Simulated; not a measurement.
Some values are withheld and marked by numbers in brackets.

```
! title: Collinear magnetic orders of FeAs (Westerveldite)
! method: PBEsol; plane-wave spin-polarised DFT, collinear, default PAW files, self-consistent single point (and 1 further level or step)
! program: unnamed code
! settings of one run: cutoff 420 eV, 8×14×8 k-mesh, Fermi-Dirac occupations, smearing width 0.1 eV, search for lower states off, start orbitals atoms, PAW set soft 2
! cost: 5 runs, 19 min in all on 4 threads of Arm Neoverse V2, shared host (the runs of this entry)
! notes: The database entry behind the starting cell differs from later determinations by our own check (old inner coordinates). Functional: PBEsol. The cell is a database entry; whether it is the phase that this substance takes at low temperature was not checked, so the results belong to this structure alone. The program’s own search for lower states was off in the run that this rests on.
! lowest state found: antiferromagnetic (initial antiferro +−+−)
! largest site moment in that state: [1]
! net moment a cell in that state: 0 μB
! next state: antiferromagnetic, 1.56 meV a magnetic atom higher
CELL_PARAMETERS angstrom
5.43900 0.00000 0.00000
0.00000 3.37300 0.00000
0.00000 0.00000 6.02800
ATOMIC_POSITIONS crystal
Fe 0.99000 0.75000 0.19000
Fe 0.01000 0.25000 0.81000
Fe 0.51000 0.25000 0.69000
Fe 0.49000 0.75000 0.31000
As 0.80000 0.75000 0.58000
As 0.20000 0.25000 0.42000
As 0.70000 0.25000 0.08000
As 0.30000 0.75000 0.92000
```

**Question.** What are the withheld values?

[1] largest site moment in that state (FeAs (Westerveldite)): 1.16 μB. Of the runs that finished, the antiferromagnetic state from the start «antiferro +−+−» lies lowest, with moments up to 1.16 μB, 1.6 meV a magnetic atom below the next, another antiferromagnetic state.

[Logs and program files are shortened in this print: banners, set-up blocks, solver, clock and traceback lines can be left out without a mark of their own.]

[Logs are printed without paths, hosts, clocks, repeated set-up lines and the standing remarks that a program may print on its own settings, such as how far it seeks lower states.]

[Hosts, paths, dates, database ids (printed as entryN), source tags and the programs' standing remarks are cut or masked in the printed files.]

[Where a cell is said to come from a database of computed structures, the database is the Materials Project.]
